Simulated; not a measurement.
# NaCl: what the settings do to the optical spectrum

How far do the settings move the optical read-outs of NaCl? The cell comes from an older database entry, whose edges can differ from later determinations, mostly by under a per cent.

Main program and level: unnamed code; DFT, PBE, plane-wave PAW, default files, scalar-relativistic, independent-particle optical response without local fields.

The database entry behind the starting cell differs from later determinations by our own check (an axis about 0.4 % short against later determinations), so it need not match the best structure at ambient conditions.

## (1) The structure

Symmetry: Fm-3m, No. 225, cubic system. Conventional cell: a = 5.620 Å, b = 5.620 Å, c = 5.620 Å, α = 90.00°, β = 90.00°, γ = 90.00°. Nearest to Cl lie 6 Na at 2.81 Å. Nearest to Na lie 6 Cl at 2.81 Å. Farther neighbours and most contacts between anions are not listed.

## (2) Spectrum

With the density converged, the vertical transitions are summed over the zone.

input.yaml

```yaml
crystal:
  lattice:
    - [0.0, 2.81, 2.81]
    - [2.81, 0.0, 2.81]
    - [2.81, 2.81, 0.0]
  atoms:
    - { symbol: Cl, position: [0.5, 0.5, 0.5] }
    - { symbol: Na, position: [0.0, 0.0, 0.0] }
kpoints:
  mp_grid: { grid: [7, 7, 7] }
scf:
  occupations: { method: fixed }
hamiltonian:
  xc: pbe
  pseudopotentials: { kind: paw }
output:
  optics:
    e_range: [0, 22]
    de: 0.05
    sigma: 0.1
    nscf_kmesh: { grid: [12, 12, 12] }
    bands: { spectra_wanted_up_to: 22 }
```

Launch:

```
$ dft run input.yaml --threads 4 --pin off --max-ram 8192MiB --backend cpu --events-out ev --progress --plain --runs-dir out
```

Numbers of over 12 decimals in the logs are rounded to 6 here.

Log:

```text
[...]
Crystal: 2 atoms, lattice volume = 44.376 Å³
Basis set: ecut = 420 eV, 893 PW (Γ)
Bands: 12, of which v1, the nominal top of the filled ones, is band 8 counted from 1 (7 counted from 0)
[...]
Space group: Fm-3m (ITA 225), of the structure as read, at distance tolerance 3.5e-5 Å
k-points: 20 of 343
[...]
preconditioner: auto → none  [insulator: Δε(μ)=5.147 eV  Ē_g=20.969 eV  n_scr=14 (ndim 8)  ℏωp=20.9 eV  f_vac=0.032  ε∞_Penn≈2.0]
[...]
SCF 1 converged in 10 iterations: F = -2569.549270 eV  dr2 = 3.08e-14
[...]
SCF converged after 10 iterations
Free energy (F): -2569.549270 eV
[...]
Fermi energy:    1.186453 eV
[...]
(head of the table of spectra)
# eps_inf(xx yy zz) = 2.759692 2.759692 2.759692
# eps_inf_bands = all
# eps_inf_summed_bands(xx yy zz) = 2.734088 2.734088 2.734088
# eps_inf_completed(xx yy zz) = 2.759692 2.759692 2.759692
# k_sum = mesh_cells
# eps2_relative_error = 0.0014
# eps_inf_relative_error = 0.0038
# f_sum_n_eff(xx yy zz) = 8.481077 8.481077 8.481077 of n_electrons = 16.000000
# f_sum_n_eff_momentum_only(xx yy zz) = 9.878531 9.878531 9.878531
# n_bands = 31
# n_bands_set_by = photon_energy
# valid_up_to_ev = 32.944554
# evaluated_top_ev = 87.550000
# all_electron_strengths = true
# band_completion = completed
# lanczos_steps = 6
# wanted_up_to_ev = 22.000000
# change_inside_cells = 0.0001 (estimated)
```

The job ended after 4.7 s (4 threads of Arm Neoverse V1, shared host; peak memory 0.69 GiB; 16 s of CPU time).

Numbers from this step:

* electronic dielectric constant ε∞, mean over x, y and z (by symmetry where fewer were run): 2.760
* absorption onset, first axis (α over 10⁴ cm⁻¹, or the direct gap if that lies higher): 5.149 eV
* main peak of Im epsilon, first axis: 10.81 eV
* centre of weight of the strongest loss peak in the window: 19.03 eV
* least direct gap on the mesh: 5.149 eV
* bands summed: 31
* spectra valid up to: 32.94 eV
* program's estimate of the k-sum error in Im epsilon: 0.14 %
* electrons in the f-sum: 8.481

The Im ε, any direction has structure finer than the step of the table below, so its rows give means over 1 eV, whole bins alone (the curve runs from 0 to 22 eV). Peaks (eV: height): 8.8: 4.88, 10.8: 4.96.

The Im ε, any direction by photon energy; means over each step:

photon energy (eV), Im ε, any direction and a bar:
```
        4       0.00 
        5       0.11 #
        6       0.71 #####
        7       1.32 #########
        8       3.25 ######################
        9       4.19 ############################
       10       3.80 ##########################
       11       4.43 ##############################
       12       2.70 ##################
       13       1.70 ############
       14       0.96 #######
       15       0.85 ######
       16       0.77 #####
       17       0.67 #####
       18       0.69 #####
       19       0.44 ###
       20       0.34 ##
       21       0.25 ##
```

## (3) Sum at the mesh points, 11×11×11

How good is the plain sum over mesh points?

input.yaml, as its differences from that of step 2:

```diff
@@ -20,3 +20,4 @@
     sigma: 0.1
-    nscf_kmesh: { grid: [12, 12, 12] }
+    nscf_kmesh: { grid: [11, 11, 11] }
+    kdotp_interpolation: "off"
     bands: { spectra_wanted_up_to: 22 }
```

Log:

```text
[...]
Crystal: 2 atoms, lattice volume = 44.376 Å³
Basis set: ecut = 420 eV, 893 PW (Γ)
Bands: 12, of which v1, the nominal top of the filled ones, is band 8 counted from 1 (7 counted from 0)
[...]
k-points: 20 of 343
[...]
SCF 1 converged in 10 iterations: F = -2569.549270 eV  dr2 = 3.08e-14
[...]
SCF converged after 10 iterations
Free energy (F): -2569.549270 eV
[...]
Fermi energy:    1.186453 eV
[...]
(head of the table of spectra)
# eps_inf(xx yy zz) = 2.759855 2.759855 2.759855
# eps_inf_bands = all
# eps_inf_summed_bands(xx yy zz) = 2.734315 2.734315 2.734315
# eps_inf_completed(xx yy zz) = 2.759855 2.759855 2.759855
# k_sum = mesh_points (output.optics.kdotp_interpolation: off)
# eps_inf_relative_error = 0.0037
# f_sum_n_eff(xx yy zz) = 8.484649 8.484649 8.484649 of n_electrons = 16.000000
# f_sum_n_eff_momentum_only(xx yy zz) = 9.880059 9.880059 9.880059
# n_bands = 31
# n_bands_set_by = photon_energy
# valid_up_to_ev = 33.602545
# evaluated_top_ev = 86.800000
# all_electron_strengths = true
# band_completion = completed
# lanczos_steps = 6
# wanted_up_to_ev = 22.000000
```

The job ended after 2.6 s (4 threads; peak memory 0.33 GiB; 8.2 s of CPU time).

Numbers from this step:

```
centre of weight of the strongest loss peak in the window : 19.30 eV
spectra valid up to                                       : 33.60 eV
electrons in the f-sum                                    : 8.485
```

The sum runs over mesh points 0.18 Å⁻¹ apart with no interpolation, so peaks are partly noise of the mesh and static values carry its error.

The Im ε has structure finer than the step of the table below, so its rows give means over 0.5 eV, whole bins alone (the curve runs from 0 to 22 eV). Peaks (eV: height): base run 8.80: 4.88, 10.80: 4.96; sum at the mesh points, 11×11×11 7.80: 3.46, 8.45: 4.77, 8.80: 6.60, 9.60: 4.84, 10.85: 5.26, 11.35: 4.79, 12.25: 3.13.

The runs together. Im ε against photon energy; means over each step:

```
photon energy (eV)  base run  sum at the mesh points, 11×11×11
               4.5         0                                 0
               5.0    0.0432                            0.0429
               5.5     0.458                             0.470
               6.0     0.712                             0.867
               6.5     0.922                             0.704
               7.0      1.24                              1.15
               7.5      2.32                              2.45
               8.0      3.02                              2.97
               8.5      4.36                              4.17
               9.0      4.33                              4.60
               9.5      3.45                              3.63
              10.0      3.82                              3.65
              10.5      4.38                              4.33
              11.0      4.50                              4.47
              11.5      3.76                              3.80
              12.0      2.60                              2.68
              12.5      2.03                              1.96
              13.0      1.70                              1.77
              13.5      1.41                              1.30
              14.0     0.909                             0.969
              14.5     0.853                             0.807
              15.0     0.897                             0.996
              15.5     0.749                             0.591
              16.0     0.774                             0.983
              16.5     0.714                             0.512
              17.0     0.659                             0.762
              17.5     0.661                             0.697
              18.0     0.696                             0.593
              18.5     0.654                             0.737
              19.0     0.421                             0.406
              19.5     0.355                             0.333
              20.0     0.347                             0.370
              20.5     0.319                             0.276
              21.0     0.237                             0.248
              21.5     0.189                             0.217
```

ε∞ stays at 2.76, the least direct gap stays at 5.15 eV and the centre of weight of the strongest loss peak goes from 19.0 to 19.3 eV, in 54 % of the base run's time.

## (4) Norm-conserving files

The geometry of step 2 again, with the potentials and the cutoff changed.

Another family of potentials for the same physics.

This step: DFT, PBE, plane waves, norm-conserving files, scalar-relativistic, independent-particle optical response without local fields.

input.yaml, the sections that differ from step 3:

```yaml
hamiltonian:
  xc: pbe
  pseudopotentials: { kind: nc }
output:
  optics:
    e_range: [0, 22]
    de: 0.05
    sigma: 0.1
    nscf_kmesh: { grid: [12, 12, 12] }
    bands: { spectra_wanted_up_to: 22 }
# crystal, kpoints, scf: as in step 3
```

The cutoff isn't typed and follows the default for these files.

Log:

```text
[...]
Crystal: 2 atoms, lattice volume = 44.376 Å³
Basis set: ecut = 1197.300995 eV, 4279 PW (Γ)
Bands: 12, of which v1, the nominal top of the filled ones, is band 8 counted from 1 (7 counted from 0)
[...]
k-points: 20 of 343
[...]
SCF 1 converged in 7 iterations: F = -1693.811024 eV  dr2 = 5.17e-9
[...]
SCF converged after 7 iterations
Free energy (F): -1693.811024 eV
[...]
Fermi energy:    1.140147 eV
[...]
(head of the table of spectra)
# eps_inf(xx yy zz) = 2.766220 2.766220 2.766220
# eps_inf_bands = all
# eps_inf_summed_bands(xx yy zz) = 2.741079 2.741079 2.741079
# eps_inf_completed(xx yy zz) = 2.766220 2.766220 2.766220
# k_sum = mesh_cells
# eps2_relative_error = 0.0014
# eps_inf_relative_error = 0.0039
# f_sum_n_eff(xx yy zz) = 8.528248 8.528248 8.528248 of n_electrons = 16.000000
# f_sum_n_eff_momentum_only(xx yy zz) = 11.168295 11.168295 11.168295
# n_bands = 31
# n_bands_set_by = photon_energy
# valid_up_to_ev = 32.955436
# evaluated_top_ev = 87.600000
# band_completion = completed
# lanczos_steps = 9
# wanted_up_to_ev = 22.000000
# change_inside_cells = 0.0001 (estimated)
```

The job ended after 12 s (4 threads; peak memory 0.9 GiB).

Numbers from this step:

```
electronic dielectric constant ε∞, mean over x, y and z (by symmetry where fewer were run) : 2.766
absorption onset, first axis (α over 10⁴ cm⁻¹, or the direct gap if that lies higher)      : 5.151 eV
main peak of Im epsilon, first axis                                                        : 10.82 eV
centre of weight of the strongest loss peak in the window                                  : 19.14 eV
least direct gap on the mesh                                                               : 5.151 eV
spectra valid up to                                                                        : 32.96 eV
electrons in the f-sum                                                                     : 8.528
```

The Im ε has structure finer than the step of the table below, so its rows give means over 1 eV, whole bins alone (the curve runs from 0 to 22 eV). Peaks (eV: height): base run 8.8: 4.88, 10.8: 4.96; norm-conserving files 8.8: 4.87, 10.8: 4.98.

The runs together. The Im ε by photon energy; means over each step:

```
photon energy (eV)  base run  norm-conserving files
                 4         0                      0
                 5     0.115                  0.114
                 6     0.708                  0.703
                 7      1.32                   1.31
                 8      3.25                   3.23
                 9      4.19                   4.20
                10      3.80                   3.82
                11      4.43                   4.46
                12      2.70                   2.73
                13      1.70                   1.73
                14     0.962                  0.979
                15     0.852                  0.865
                16     0.766                  0.779
                17     0.666                  0.679
                18     0.689                  0.704
                19     0.443                  0.456
                20     0.340                  0.351
                21     0.253                  0.263
```

ε∞ goes from 2.76 to 2.77, the least direct gap stays at 5.15 eV, the onset stays at 5.15 eV and the main peak stays at 10.8 eV, at 2.6 times the base run's time.

## (5) Runs side by side

Times are for 4 threads of Arm Neoverse V1, shared host. Results by setting:

```
no.                                                 run  centre of weight of the strongest loss peak in the window (eV)  electronic dielectric constant ε∞, mean over x, y and z (by symmetry where fewer were run)  least direct gap on the mesh (eV)   time  memory (GiB)
  1                                            spectrum                                                           19.03                                                                                       2.760                              5.149  4.7 s          0.69
  2  sum at the mesh points, 11×11×11 (k not converged)                                                           19.30                                                                                       2.760                              5.149  2.6 s          0.33
  3                               norm-conserving files                                                           19.14                                                                                       2.766                              5.151   12 s          0.90
```

## (6) Summary of results

```json
{
 "electronic dielectric constant ε∞, mean over x, y and z (by symmetry where fewer were run) (independent particles)": "2.76",
 "absorption onset, first axis (α over 10⁴ cm⁻¹, or the direct gap if that lies higher)": "5.15 eV",
 "main peak of Im epsilon, first axis": "10.8 eV",
 "centre of weight of the strongest loss peak in the window, first axis": "19.0 eV"
}
```

**Reading.** ε∞ changes by under 1 % in “norm-conserving files” and “sum at the mesh points, 11×11×11”. Absorption passes 10⁴ cm⁻¹ from the direct gap on, 5.15 eV, in the ultraviolet, so the visible is passed. Excitons and phonon-assisted transitions are missing, and so are local fields; PBE gaps are as a rule too small, which pulls the onset down and ε∞ up. In the base run ε includes the program's bounded estimate of what the bands above those summed add.

[Logs are printed without paths, hosts, clocks, repeated set-up lines and the standing remarks that a program may print on its own settings, such as how far it seeks lower states.]

[Hosts, paths, dates, database ids (printed as entryN), source tags and the programs' standing remarks are cut or masked in the printed files.]
